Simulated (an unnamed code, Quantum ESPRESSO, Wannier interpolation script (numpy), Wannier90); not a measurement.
# Spin Hall response of Pb, part 2 of 2

Aim: the intrinsic spin Hall conductivity of Pb and its change with filling.

unnamed code; PBEsol, plane waves, spinors with spin–orbit coupling; Wannier interpolation.

So far. Step 2 (Self-consistent run): The run, held to time reversal, converged; its Fermi energy lies at 10.80 eV on this program's zero. Step 3 (The Wannier set): The run wrote the overlaps, projections and energies for the next step.

**5. Another try**

Level of this step: Wannier interpolation of PBEsol plane-wave DFT on spinors with spin-orbit coupling, PAW potentials; rigid bands, intrinsic parts (Wannier interpolation script (numpy)).

One choice of the model is changed to see whether the results hang on it: a higher frozen window.

berry.in

```
seed = w
model = projections
fermi_energy = 10.79681
temperature = 100
threads = 4
electrons = 4
meshes = 35 35 35  75 75 75
reduce_mesh = true
outer_window = -0.88 23.73
subspace_iterations = 15
spread_steps = 150
start = atomic
broadening = 0.2
frozen_window = -0.88 12.58
bands_file = bands.tsv
path = 0 0 0  0.5 0 0.5  0.625 0.25 0.625  0.375 0.375 0.75  0 0 0  0.5 0.5 0.5
check_window = 1.5
```

Run with:

```
$ python berry.py berry.in
```

The program printed:

```text
Wannier interpolation of Berry-phase quantities

 bands 28, functions 8, k-points 125 (5 5 5), neighbours 8
 states in the outer window: 12 to 16; frozen: 2 to 6
 subspace: Omega_I = 13.2423 A^2 after 14 iterations; least singular value of the projections 4.20e-01; spread descent 12 steps; share on the trial orbitals 0.9966
 total spread 19.3770 A^2
   n      centre (A)                     spread (A^2)
   1    0.0000    0.0000    0.0000     1.6048
   2    0.0000    0.0000    0.0000     1.6048
   3    0.0000    0.0000    0.0000     2.6945
   4    0.0000    0.0000    0.0000     2.6945
   5    0.0000    0.0000    0.0000     2.6946
   6    0.0000    0.0000    0.0000     2.6946
[...]
sums are averaged over 96 operations of the point group (48 with time reversal)
 Fermi level of the model for 4 electrons at 100 K: 10.8151 eV (+18 meV from the typed one)

 bands on the path within 1.5 eV of the Fermi level: miss against the run's own, r.m.s. 171.3 meV, largest 306 meV (178 levels)
 model ready after 1 s

 anomalous Hall conductivity at the Fermi level (S/cm)
   mesh            T = 0: yz          zx          xy    |  T: yz          zx          xy       seconds   points summed
   35   35   35          0.0         0.0         0.0  |         0.0         0.0         0.0       1.4     42875
   75   75   75          0.0         0.0         0.0  |         0.0         0.0         0.0       0.6     15000
 mesh 35 35 35: spin Hall z:xy x:yz y:zx      35.3      35.3      35.3; orbital    1585.9    1585.9    1585.9; Nernst   0.000   0.000   0.000
 mesh 75 75 75: spin Hall z:xy x:yz y:zx      35.2      35.2      35.2; orbital    1585.1    1585.1    1585.1; Nernst   0.000   0.000   0.000
 largest part removed by the averaging on the shifted mesh 35 35 35 (noise of model and mesh): ahc 0, shc 0, ohc 2

 at the Fermi level, T = 100 K: states below 4.000, density of states 0.504 /eV a cell
[...]
plasma energies xx yy zz (eV):    8.925    8.925    8.925
[...]
spin Hall conductivity ((hbar/e) S/cm); rows current, columns field
   x         0.0        0.0        0.0
             0.0        0.0       35.2
             0.0      -35.2        0.0
   y         0.0        0.0      -35.2
             0.0        0.0        0.0
            35.2        0.0        0.0
   z         0.0       35.2        0.0
           -35.2        0.0        0.0
             0.0        0.0        0.0
 orbital (atom-centred) Hall conductivity ((hbar/e) S/cm); rows current, columns field
   x         0.0        0.0        0.0
             0.0        0.0     1585.1
             0.0    -1585.1        0.0
   y         0.0        0.0    -1585.1
             0.0        0.0        0.0
          1585.1        0.0        0.0
   z         0.0     1585.1        0.0
         -1585.1        0.0        0.0
             0.0        0.0        0.0
[...]
done after 3 s
```

The job ended after 3.3 s (4 threads of Arm Neoverse V1, shared host; peak memory 0.12 GiB; 8.5 s of CPU time).

This step gave:

```yaml
gauge_invariant_spread: 13.24 Å²
miss_along_the_path_near_the_fermi_energy_r_m_s: 0.1713 eV
miss_along_the_path_near_the_fermi_energy_largest: 0.3064 eV
total_spread: 19.38 Å²
```

The miss along the path goes from 171 to 171 meV r.m.s. That is beyond the limits, so its sums don't count.

**6. A variant**

One choice of the model is changed to see whether the results hang on it: a narrow outer window.

Changes to berry.in since step 5:

```diff
@@ -8,3 +8,3 @@
 reduce_mesh = true
-outer_window = -0.88 23.73
+frozen_window = -0.88 12.53
 subspace_iterations = 15
@@ -13,3 +13,3 @@
 broadening = 0.2
-frozen_window = -0.88 12.58
+outer_window = -0.88 19.62
 bands_file = bands.tsv
```

Run with:

```
$ python berry.py berry.in
```

The program printed:

```text
Wannier interpolation of Berry-phase quantities

 bands 28, functions 8, k-points 125 (5 5 5), neighbours 8
 states in the outer window: 8 to 12; frozen: 2 to 6
 subspace: Omega_I = 14.2866 A^2 after 7 iterations; least singular value of the projections 4.20e-01; spread descent 12 steps; share on the trial orbitals 0.9984
 total spread 20.7251 A^2
   n      centre (A)                     spread (A^2)
   1    0.0000    0.0000    0.0000     1.6147
   2    0.0000    0.0000    0.0000     1.6147
   3    0.0000    0.0000    0.0000     2.9158
   4    0.0000    0.0000    0.0000     2.9158
   5    0.0000    0.0000    0.0000     2.9160
   6    0.0000    0.0000    0.0000     2.9160
[...]
sums are averaged over 96 operations of the point group (48 with time reversal)
 Fermi level of the model for 4 electrons at 100 K: 10.7398 eV (-57 meV from the typed one)

 bands on the path within 1.5 eV of the Fermi level: miss against the run's own, r.m.s. 236.2 meV, largest 352 meV (178 levels)
 model ready after 1 s

 anomalous Hall conductivity at the Fermi level (S/cm)
   mesh            T = 0: yz          zx          xy    |  T: yz          zx          xy       seconds   points summed
   35   35   35          0.0         0.0         0.0  |         0.0         0.0         0.0       1.4     42875
   75   75   75          0.0         0.0         0.0  |         0.0         0.0         0.0       0.6     15000
 mesh 35 35 35: spin Hall z:xy x:yz y:zx     -20.7     -20.7     -20.7; orbital    1668.0    1668.0    1668.0; Nernst   0.000   0.000   0.000
 mesh 75 75 75: spin Hall z:xy x:yz y:zx     -20.4     -20.4     -20.4; orbital    1665.1    1665.1    1665.1; Nernst   0.000   0.000   0.000
 largest part removed by the averaging on the shifted mesh 35 35 35 (noise of model and mesh): ahc 0, shc 0, ohc 4

 at the Fermi level, T = 100 K: states below 3.994, density of states 0.473 /eV a cell
[...]
plasma energies xx yy zz (eV):    8.948    8.948    8.948
[...]
spin Hall conductivity ((hbar/e) S/cm); rows current, columns field
   x         0.0        0.0        0.0
             0.0        0.0      -20.4
             0.0       20.4        0.0
   y         0.0        0.0       20.4
             0.0        0.0        0.0
           -20.4        0.0        0.0
   z         0.0      -20.4        0.0
            20.4        0.0        0.0
             0.0        0.0        0.0
 orbital (atom-centred) Hall conductivity ((hbar/e) S/cm); rows current, columns field
   x         0.0        0.0        0.0
             0.0        0.0     1665.1
             0.0    -1665.1        0.0
   y         0.0        0.0    -1665.1
             0.0        0.0        0.0
          1665.1        0.0        0.0
   z         0.0     1665.1        0.0
         -1665.1        0.0        0.0
             0.0        0.0        0.0
[...]
done after 3 s
```

Run time: 3.1 s. Hardware: 4 threads; peak memory 0.12 GiB; 8.3 s of CPU time.

This step gave:

- gauge-invariant spread: 14.29 Å²
- miss along the path near the Fermi energy, r.m.s.: 0.2362 eV
- miss along the path near the Fermi energy, largest: 0.3518 eV
- total spread: 20.73 Å²

The miss along the path goes from 171 to 236 meV r.m.s. That is beyond the limits, so its sums don't count.

**7. What came out**

| Quantity | Value |
| --- | --- |
| Hall conductivities | none obtained |

What this shows: No Hall value is taken from this chain: the model missed its limits, as told above.

[Logs and program files are shortened in this print: banners, set-up blocks, solver, clock and traceback lines can be left out without a mark of their own.]

[Logs are printed without paths, hosts, clocks, repeated set-up lines and the standing remarks that a program may print on its own settings, such as how far it seeks lower states.]

[Hosts, paths, dates, database ids (printed as entryN), source tags and the programs' standing remarks are cut or masked in the printed files.]

[Where a cell is said to come from a database of computed structures, the database is the Materials Project.]

[Lattice constants of own cells that a recipe calls measured were typed without a cited source.]

[This study's Quantum ESPRESSO runs used version 7.5.]
